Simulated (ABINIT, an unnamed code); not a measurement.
# Cubic boron nitride: internal strain, the piezoelectric constant e₁₄ and the electromechanical coupling

## Problem

Boron nitride is best known as a soft, layered hexagonal solid. Its cubic polymorph has the zinc-blende structure, is extremely stiff and is a wide-gap insulator without a centre of inversion. It can therefore turn a shear into a voltage, and a designer of acoustic devices would ask how strongly it does so. Part of the answer lies in a displacement that the outer shape of the crystal does not show: under shear, the boron and nitrogen sublattices shift against each other.

| quantity | symbol | value | unit | origin |
| --- | --- | --- | --- | --- |
| cubic lattice constant | $a$ | 3.582 | Å | computed [1] |
| elastic constant C₁₁ | $C_{11}$ | 822.2 | GPa | computed [1] |
| elastic constant C₁₂ | $C_{12}$ | 189.5 | GPa | computed [1] |
| C₄₄ with relaxed ions, at zero field | $C_{44}$ | 477.8 | GPa | computed [1] |
| C₄₄ with clamped ions | $C_{44}^0$ | 482.1 | GPa | computed [1] |
| transverse optical frequency | $\tilde\nu_T$ | 1068 | cm⁻¹ | computed [1] |
| electronic dielectric constant | $\varepsilon_\infty$ | 4.507 | – | computed [1] |
| static dielectric constant at fixed strain | $\varepsilon_s$ | 6.678 | – | computed [1] |
| clamped-ion piezoelectric constant, in the axes of the run | $e_{14}^0$ | −0.9887 | C/m² | computed [1] |
| mass of B | $M_1$ | 10.810 | u | tabulated atomic mass (natural abundance) |
| mass of N | $M_2$ | 14.007 | u | tabulated atomic mass (natural abundance) |
| sign of the ionic part in these axes (set by which sublattice sits at a/4 (1,1,1) and by the sign of its Born charge) | $s$ | 1 | – | computed [1] |

[1] Computed: ABINIT 10.8.3, DFT LDA, scalar-relativistic, plane waves, PseudoDojo norm-conserving pseudopotentials.

Constants: $u$ = 1.6605×10⁻²⁷ kg; $c$ = 2.9979×10⁸ m/s; $e$ = 1.6022×10⁻¹⁹ C; $\varepsilon_0$ = 8.8542×10⁻¹² F/m.

The computed entries describe a perfect crystal with static strain and field.

The runs behind the computed values (settings):

| task | program | k mesh | cutoff | occupations | volume an atom (Å³) |
| --- | --- | --- | --- | --- | --- |
| zone-centre analysis | ABINIT | 8×8×8 | 51 Ha | fixed | 5.7430 |

(a) Relate the sublattice shift to the softening of $C_{44}$, and find the internal-strain parameter $\zeta$.

(b) Find the Born charge from the dielectric constants, and from it $e_{14}$.

(c) Estimate $\zeta$ again from $C_{11}$ and $C_{12}$ with Keating's springs. Does this estimate serve for $e_{14}$?

(d) Find $d_{14}$ and the coupling $K^2$ of a shear wave along [110] polarised along [001].

## Solution

### The shift that would keep the bonds rigid

Place an atom at the origin. Its four bonds are $\mathbf r_i=(a/4)(x_i,y_i,z_i)$, with $(x_i,y_i,z_i)=(1,1,1)$, $(1,\bar1,\bar1)$, $(\bar1,1,\bar1)$ and $(\bar1,\bar1,1)$. An engineering shear $\varepsilon_4$ means $\varepsilon_{yz}=\varepsilon_{zy}=\varepsilon_4/2$. Let the neighbours' sublattice also shift by $u$ along $-x$. To first order, since $y_iz_i=x_i$,

$$\delta(r_i^2)=2x_i(p-q),\qquad p=\frac{a^2\varepsilon_4}{16},\quad q=\frac{au}{4}.$$

All four lengths are kept if $u=a\varepsilon_4/4$. The real shift is written $u=\zeta a\varepsilon_4/4$, so $\zeta=1$ means rigid bonds and $\zeta=0$ means ions that simply follow the strain.

### Softening of the shear constant

For small strains and zero macroscopic field, the energy of a cell is

$$W=\tfrac12\Omega C_{44}^0\varepsilon_4^2-\Lambda u\varepsilon_4+\tfrac12\Phi u^2 .$$

The relative motion of the sublattices at zero field is the transverse optical mode, so $\Phi=\mu\omega_T^2$ with the reduced mass $\mu$ and $\omega_T=2\pi c\tilde\nu_T$. Setting $\partial W/\partial u=0$ gives $u=\Lambda\varepsilon_4/\Phi$, hence $\Lambda=\Phi\zeta a/4$. Putting this back,

$$C_{44}=C_{44}^0-\frac{\Lambda^2}{\Omega\Phi}=C_{44}^0-\frac{\Phi}{\Omega}\left(\frac{\zeta a}{4}\right)^2,
\qquad
\zeta=\frac4a\sqrt{\frac{(C_{44}^0-C_{44})\,\Omega}{\Phi}} .$$

The numbers are

$$\Omega=\frac{a^3}{4}=\frac{(3.582\ \text{Å})^3}{4}=11.49\ \text{Å}^3,$$

$$\omega_T=2\pi\,(2.9979\times10^{8}\ \text{m/s})(1068\times10^{2}\ \text{m}^{-1})=2.012\times10^{14}\ \text{s}^{-1},$$

$$\Phi=\frac{10.810\times14.007}{10.810+14.007}\,(1.6605\times10^{-27}\ \text{kg})\,(2.012\times10^{14}\ \text{s}^{-1})^2=410.0\ \text{N/m},$$

$$\zeta=\frac{4}{3.582\times10^{-10}\ \text{m}}\sqrt{\frac{(482.1-477.8)\times10^{9}\ \text{Pa}\times11.49\times10^{-30}\ \text{m}^3}{410.0\ \text{N/m}}}=0.123 .$$

The square root leaves the sign of $\zeta$ open. The positive root is taken here, as expected when bonds resist stretching more than bending.

### Born charge and piezoelectric constant

A field $E$ along $x$ adds a force $|Z^*|eE$ on the relative coordinate, which moves by $|Z^*|eE/\Phi$. The resulting dipole per volume gives the ionic part of the permittivity:

$$\varepsilon_s-\varepsilon_\infty=\frac{Z^{*2}e^2}{\varepsilon_0\Phi\Omega},$$

$$|Z^*|=\frac{\sqrt{(6.678-4.507)(8.8542\times10^{-12}\ \text{F/m})(410.0\ \text{N/m})(11.49\times10^{-30}\ \text{m}^3)}}{1.6022\times10^{-19}\ \text{C}}=1.88 .$$

Under shear the same charge is carried through $u$. With the clamped-ion response added, $P_x=e_{14}^0\varepsilon_4+s|Z^*|eu/\Omega$, so

$$e_{14}=e_{14}^0+s\frac{|Z^*|e\,\zeta a}{4\Omega}=e_{14}^0+s\frac{|Z^*|e\,\zeta}{a^2}.$$

The ionic part is

$$\frac{1.88\times1.6022\times10^{-19}\ \text{C}\times0.123}{(3.582\times10^{-10}\ \text{m})^2}=0.289\ \text{C/m}^2,$$

and with $s=1$

$$e_{14}=-0.9887+0.289=-0.700\ \text{C/m}^2 .$$

The overall sign depends on the choice of axes; the opposition of the two parts does not.

Inserting the expressions for $|Z^*|$ and $\zeta$ into the ionic part removes $\Phi$ and $\Omega$:

$$|e_{14}-e_{14}^0|=\sqrt{\varepsilon_0(\varepsilon_s-\varepsilon_\infty)(C_{44}^0-C_{44})}.$$

The ionic piezoelectricity is thus fixed by what the ions add to the permittivity and take from the stiffness.

### Keating's springs

Keating's model assigns energy to changes of $\mathbf r_i\cdot\mathbf r_i$ and $\mathbf r_i\cdot\mathbf r_j$ only:

$$W=\tfrac12A\sum_i[\delta(r_i^2)]^2+\tfrac12B\sum_{i<j}[\delta(\mathbf r_i\cdot\mathbf r_j)]^2,$$

where $B$ includes the angles at both atoms. Under the shear, two of the six pairs change, by $\mp2(p+q)$, and the other four do not. Therefore

$$W=8A(p-q)^2+4B(p+q)^2,\qquad \zeta_K=\frac qp=\frac{2A-B}{2A+B}.$$

For axial strains $\varepsilon_1,\varepsilon_2,\varepsilon_3$ with sum $S$, symmetry forbids a shift, and the sums give

$$W=\frac{a^4}{64}\Big[(2A-B)S^2+4B\sum_k\varepsilon_k^2\Big].$$

The elastic form is $\tfrac12\Omega\,[C_{12}S^2+(C_{11}-C_{12})\sum_k\varepsilon_k^2]$. Hence $C_{12}\propto2A-B$ and $C_{11}+C_{12}\propto2(2A+B)$, with the same factor, and

$$\zeta_K=\frac{2C_{12}}{C_{11}+C_{12}}=\frac{2\times189.5}{822.2+189.5}=0.375 .$$

With this value

$$e_{14}^K=-0.9887+\frac{1.88\times1.6022\times10^{-19}\times0.375}{(3.582\times10^{-10})^2}=-0.108\ \text{C/m}^2 .$$

The model can be tested within itself. In the shear energy $p^2$ and $q^2$ have the same coefficient, so $\Omega C_{44}^0=\Phi a^2/16$, or $4C_{44}^0=\Phi/a$. The data give about 1100 GPa for $\Phi/a$, while $4C_{44}^0$ is about 1900 GPa. Two springs cannot describe both the optical mode and the shear of this crystal.

### Strain coefficient and coupling

At zero stress, $C_{44}\varepsilon_4=e_{14}E_x$, so

$$d_{14}=\frac{e_{14}}{C_{44}}=\frac{-0.700\ \text{C/m}^2}{477.8\times10^{9}\ \text{Pa}}=-1.47\ \text{pm/V}.$$

For the wave, let $g$ be the gradient of the displacement $u_z$ along [110]. Then $\varepsilon_4=\varepsilon_5=g/\sqrt2$. The elastic energy density is $\tfrac12C_{44}g^2$, and the polarisation along [110] is $e_{14}g$. No free charge means $D=0$ along the wave, so $E=-e_{14}g/(\varepsilon_0\varepsilon_s)$. The stress $C_{44}g-e_{14}E$ is then larger than $C_{44}g$ by the fraction

$$K^2=\frac{e_{14}^2}{\varepsilon_0\varepsilon_sC_{44}}
=\frac{(-0.700)^2}{8.8542\times10^{-12}\times6.678\times477.8\times10^{9}}=1.7\,\% .$$

### What the comparison says about cubic BN

| quantity | by hand | reference | unit | hand value less reference |
| --- | --- | --- | --- | --- |
| e₁₄ with ζ from the shear constants, against the relaxed-ion tensor of the full response calculation | −0.700 | −0.700 (a) | C/m² | 0 |
| e₁₄ with Keating's ζ, against the same | −0.108 | −0.700 (a) | C/m² | +0.592 |
| Keating's ζ, against the value from the shear constants | 0.375 | 0.123 (a) | – | +0.252 (+205 %) |

(a) Full calculation, as in [1].

The first line is agreement between a hand formula and a full response calculation that share the same internal-strain response. It confirms the algebra and the size of the ionic part, whose sign was put in through $s$. It is no test against nature.

Keating's $\zeta$ is three times too large, and $e_{14}^K$ loses most of its magnitude, so this estimate does not serve for $e_{14}$. The energy shows where the model fails. Its cross term gives $\Lambda=a^2C_{12}$, about 24 nN, whereas $\Lambda=\Phi\zeta a/4$ with $\zeta$ from the shear constants is about 4.5 nN. Its optical force constant, $2a(C_{11}+C_{12})$, is also too large, about 720 N/m against 410.0 N/m. Since $\zeta=4\Lambda/(a\Phi)$, the second error hides part of the first. In cubic BN, $C_{12}$ is a poor measure of the force that shifts the sublattices.

Springs between second neighbours are a tempting remedy, because these atoms belong to the same sublattice and their springs resist strain but not the shift $u$. Central springs along the twelve $\langle110\rangle$ directions add to $C_{11}$, $C_{12}$ and $C_{44}^0$ in the ratio 2:1:1. Keating's model alone requires $C_{44}^0=(C_{11}+C_{12})/2$, and the added springs would lift the right side above the left by half their share of $C_{12}$. The data show an excess of only about 24 GPa, so that share is about 50 GPa. Taking it out lowers Keating's $\zeta$ only to about 0.33. Such springs are therefore not the main cause of the miss.

In cubic BN the ions nearly follow the strain, and the clamped-ion response dominates $e_{14}$. An error of 10 % in $\zeta$ changes $e_{14}$ by only about 4 %; a sign change would need $\zeta$ above about 0.4, which Keating's value nearly reaches. The clamped-ion part matters more: an LDA error of 10 % there would move $e_{14}$ by about 14 % and $K^2$ by nearly 30 %. The coupling is therefore best read as roughly two per cent, for small strains where the linear law holds.

Measured cost of this study's runs, whether or not they are used above (LDA, BN, 2 atoms), on shared hosts:

| program | run | k-mesh | cutoff | hardware | runs | wall time |
| --- | --- | --- | --- | --- | --- | --- |
| unnamed code | elastic constants | 12×12×12 | 1387.8 eV | 4 threads of Intel Xeon at 2.70GHz | 1 | 38 s |

Each time is that of one step. Some steps read the files of earlier runs, which need not all be listed here.

[Starting structures of one or more of these runs were taken from the Materials Project.]
